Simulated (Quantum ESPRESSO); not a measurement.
# Magnetic state of Ce2O3 from several starts

Aim: find out which collinear order of Ce2O3 costs least.

Method: PBE; plane waves with SSSP 1.3 efficiency PBE potentials, no spin-orbit coupling, in Quantum ESPRESSO 7.5.

This is a report of a sequence of runs, with most program output left out.

**1. Set-up**

It takes space group P-3m1 (No. 164, trigonal). The conventional cell has a = 3.871 Å, b = 3.871 Å, c = 5.896 Å, α = 90.00°, β = 90.00°, γ = 120.00°. Nearest to Ce lie 7 O at 2.33 to 2.64 Å. Nearest to O lie 4 Ce at 2.33 to 2.42 Å. O has 6 Ce at 2.64 Å nearest. Farther neighbours and most contacts between anions are not listed.

The cell comes from Materials Project 2023-11-01, a database of computed structures, and need not be the stable phase.

**2. Run 1, typed as ferro ++**

The signs are those of the starting moments on the seeded atoms, the atoms that are given a moment.

Contents of pw.in:

```
&CONTROL
  calculation = 'scf'
  prefix = 'pwscf'
  outdir = './tmp'
  pseudo_dir = './pseudo'
  disk_io = 'nowf'
/
&SYSTEM
  ibrav = 0
  celldm(1) = 8
  nat = 5
  ntyp = 2
  ecutwfc = 55
  ecutrho = 440
  nbnd = 31
  occupations = 'smearing'
  smearing = 'fd'
  degauss = 0.00734986
  nspin = 2
  starting_magnetization(1) = 0.0833
  starting_magnetization(2) = 0
/
&ELECTRONS
  conv_thr = 1d-08
  electron_maxstep = 150
  mixing_beta = 0.3
/
ATOMIC_SPECIES
Ce    140.1160 Ce.paw.z_12.atompaw.wentzcovitch.v1.2.upf
O      15.9990 O.pbe-n-kjpaw_psl.0.1.UPF
CELL_PARAMETERS alat
   0.9143874371485    0.0000000000000    0.0000000000000
  -0.4571937185743    0.7918827494667    0.0000000000000
   0.0000000000000    0.0000000000000    1.3926744690921
ATOMIC_POSITIONS crystal
Ce      0.6666666700    0.3333333300    0.7613077200
Ce      0.3333333300    0.6666666700    0.2386922800
O       0.6666666700    0.3333333300    0.3511116200
O       0.3333333300    0.6666666700    0.6488883800
O       0.0000000000    0.0000000000    0.0000000000
K_POINTS automatic
6 6 6 0 0 0
```

The run is started by

```sh
OMP_NUM_THREADS=1 mpirun -n 2 pw.x -nk 2 -in pw.in > pw.out
```

Elapsed: 4.9 min, on 2 MPI ranks of Arm Neoverse V2, shared host; peak memory 1.1 GiB.

Spin moment in the atom's sphere by atom:

```tsv
atom	spin moment in the atom's sphere (μB)
Ce1	0.820
Ce2	0.820
O3	-0.018
O4	-0.018
O5	-0.037
```

This step gave:

```
smearing term TS       : 0.2829 eV
magnetization          : 1.97 μB
absolute magnetization : 2.134 μB
final state            : ferromagnetic
```

**3. Run 2 (antiferro +−)**

pw.in, as its differences from that of step 2:

```diff
@@ -11,6 +11,6 @@
   nat = 5
-  ntyp = 2
+  ntyp = 3
   ecutwfc = 55
   ecutrho = 440
-  nbnd = 31
+  nbnd = 30
   occupations = 'smearing'
@@ -20,3 +20,4 @@
   starting_magnetization(1) = 0.0833
-  starting_magnetization(2) = 0
+  starting_magnetization(2) = -0.0833
+  starting_magnetization(3) = 0
 /
@@ -28,3 +29,4 @@
 ATOMIC_SPECIES
-Ce    140.1160 Ce.paw.z_12.atompaw.wentzcovitch.v1.2.upf
+Ce1   140.1160 Ce.paw.z_12.atompaw.wentzcovitch.v1.2.upf
+Ce2   140.1160 Ce.paw.z_12.atompaw.wentzcovitch.v1.2.upf
 O      15.9990 O.pbe-n-kjpaw_psl.0.1.UPF
@@ -35,4 +37,4 @@
 ATOMIC_POSITIONS crystal
-Ce      0.6666666700    0.3333333300    0.7613077200
-Ce      0.3333333300    0.6666666700    0.2386922800
+Ce1     0.6666666700    0.3333333300    0.7613077200
+Ce2     0.3333333300    0.6666666700    0.2386922800
 O       0.6666666700    0.3333333300    0.3511116200
```

Elapsed: 9 min, on 2 MPI ranks; peak memory 1.1 GiB.

Spin moment in the atom's sphere by atom:

```tsv
atom	spin moment in the atom's sphere (μB)
Ce1	0.820
Ce2	0.820
O3	-0.018
O4	-0.018
O5	-0.037
```

This step gave:

```
smearing term TS       : 0.2812 eV
magnetization          : 1.97 μB
absolute magnetization : 2.134 μB
final state            : ferromagnetic
```

The typed signs were not kept.

**4. Start 3: no spin polarisation**

Contents of pw.in:

```
&CONTROL
  calculation = 'scf'
  prefix = 'pwscf'
  outdir = './tmp'
  pseudo_dir = './pseudo'
  disk_io = 'nowf'
/
&SYSTEM
  ibrav = 0
  celldm(1) = 8
  nat = 5
  ntyp = 2
  ecutwfc = 55
  ecutrho = 440
  nbnd = 30
  occupations = 'smearing'
  smearing = 'fd'
  degauss = 0.00734986
/
&ELECTRONS
  conv_thr = 1d-08
  electron_maxstep = 150
  mixing_beta = 0.3
/
ATOMIC_SPECIES
Ce    140.1160 Ce.paw.z_12.atompaw.wentzcovitch.v1.2.upf
O      15.9990 O.pbe-n-kjpaw_psl.0.1.UPF
CELL_PARAMETERS alat
   0.9143874371485    0.0000000000000    0.0000000000000
  -0.4571937185743    0.7918827494667    0.0000000000000
   0.0000000000000    0.0000000000000    1.3926744690921
ATOMIC_POSITIONS crystal
Ce      0.6666666700    0.3333333300    0.7613077200
Ce      0.3333333300    0.6666666700    0.2386922800
O       0.6666666700    0.3333333300    0.3511116200
O       0.3333333300    0.6666666700    0.6488883800
O       0.0000000000    0.0000000000    0.0000000000
K_POINTS automatic
6 6 6 0 0 0
```

Wall time 2.1 min (2 MPI ranks); peak memory 0.96 GiB; 4.1 min of CPU time.

Read from the output:

```yaml
smearing_term_ts: 0.4277 eV
final_state: non-magnetic (no spin polarisation)
```

**5. Ranking**

An order is kept where moments of 0.15 μB or more survive with the typed signs; meshes match where a doubled cell samples the same k points as the first cell.

Orders:

```tsv
start	final state	typed order kept	energy over the lowest (meV a seeded atom)	largest site moment (μB)	net moment (μB a cell of the first run)	mesh matched	CPU time (s)
ferro ++	ferromagnetic	yes	0	0.8196	1.97	yes	589.5
antiferro +-	ferromagnetic	no	0.1102	0.8197	1.97	yes	1080
no spin polarisation	non-magnetic	-	62.48	0	0	yes	248.6
```

**6. What came out**

```json
{
 "lowest state found": "ferromagnetic (from ferro ++ and antiferro +-)",
 "largest site moment": "0.820 μB",
 "state without moments": "62.5 meV a seeded atom higher"
}
```

**Reading.** 1 start left the typed signs, so such an energy belongs to the state reached, not the one typed. This is the lowest of 3 collinear or spinless starts, no proof of the ground state. Open 4f shells have many stationary orbital fillings, so the state need not be the lowest, and spin-only moments miss the orbital part. Without a U the 4f states are treated as itinerant, which they seldom are. Energies are free energies at an electronic temperature of 1160 K, which lowers moments and differences where the moments are itinerant.

[Logs and program files are shortened in this print: banners, set-up blocks, solver, clock and traceback lines can be left out without a mark of their own.]

[Logs are printed without paths, hosts, clocks, repeated set-up lines and the standing remarks that a program may print on its own settings, such as how far it seeks lower states.]

[Hosts, paths, dates, database ids (printed as entryN), source tags and the programs' standing remarks are cut or masked in the printed files.]

[Where a cell is said to come from a database of computed structures, the database is the Materials Project.]
